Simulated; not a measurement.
# Direct or indirect: Te2Mo sheet (P-6m2)

```
CELL_PARAMETERS angstrom
3.55547 0.00000 0.00000
-1.77773 3.07912 0.00000
0.00000 0.00000 18.61000
ATOMIC_POSITIONS crystal
Te 0.00000 0.00000 0.59712
Te 0.00000 0.00000 0.40288
Mo 0.66667 0.33333 0.50000
```

Method: PBE, independent particles, without spin-orbit coupling, line width 0.1 eV (Gaussian). The band structure gives a fundamental gap of 1.08 eV. The spectrum of vertical transitions near the edge:

| E (eV) | absorbance (%), E ∥ xy |
| --- | --- |
| 0.60 | 0.00 |
| 0.72 | 0.00 |
| 0.84 | 0.00 |
| 0.96 | 0.23 |
| 1.08 | 2.23 |
| 1.20 | 4.14 |
| 1.32 | 4.37 |
| 1.44 | 4.79 |
| 1.56 | 6.91 |
| 1.68 | 14.86 |
| 1.80 | 17.92 |
| 1.92 | 10.32 |
| 2.04 | 9.12 |
| 2.16 | 9.87 |
| 2.28 | 10.97 |

Question: Is the gap direct or indirect, and about where do vertical transitions set in?

Answer: Direct: the band path has its least direct gap at the fundamental one, 1.08 eV, and the curves rise from there. Lines are broadened by 0.1 eV, which spreads the edge.

Cells made by substitution are models, which may or may not match a known phase.

Run times and hardware (PBE, Te2Mo, 3 atoms, k-mesh 9×9×1, cutoff 420 eV), all on 4 threads of Intel Xeon Platinum 8375C at 2.90GHz (Ice Lake), shared host:

| run | dense mesh | wall time |
| --- | --- | --- |
| cell relaxation | – | 12 s |
| SCF and bands | – | 3.8 s |
| SCF and optical response | 15×15×1 | 18 s |

[Logs are printed without paths, hosts, clocks, repeated set-up lines and the standing remarks that a program may print on its own settings, such as how far it seeks lower states.]
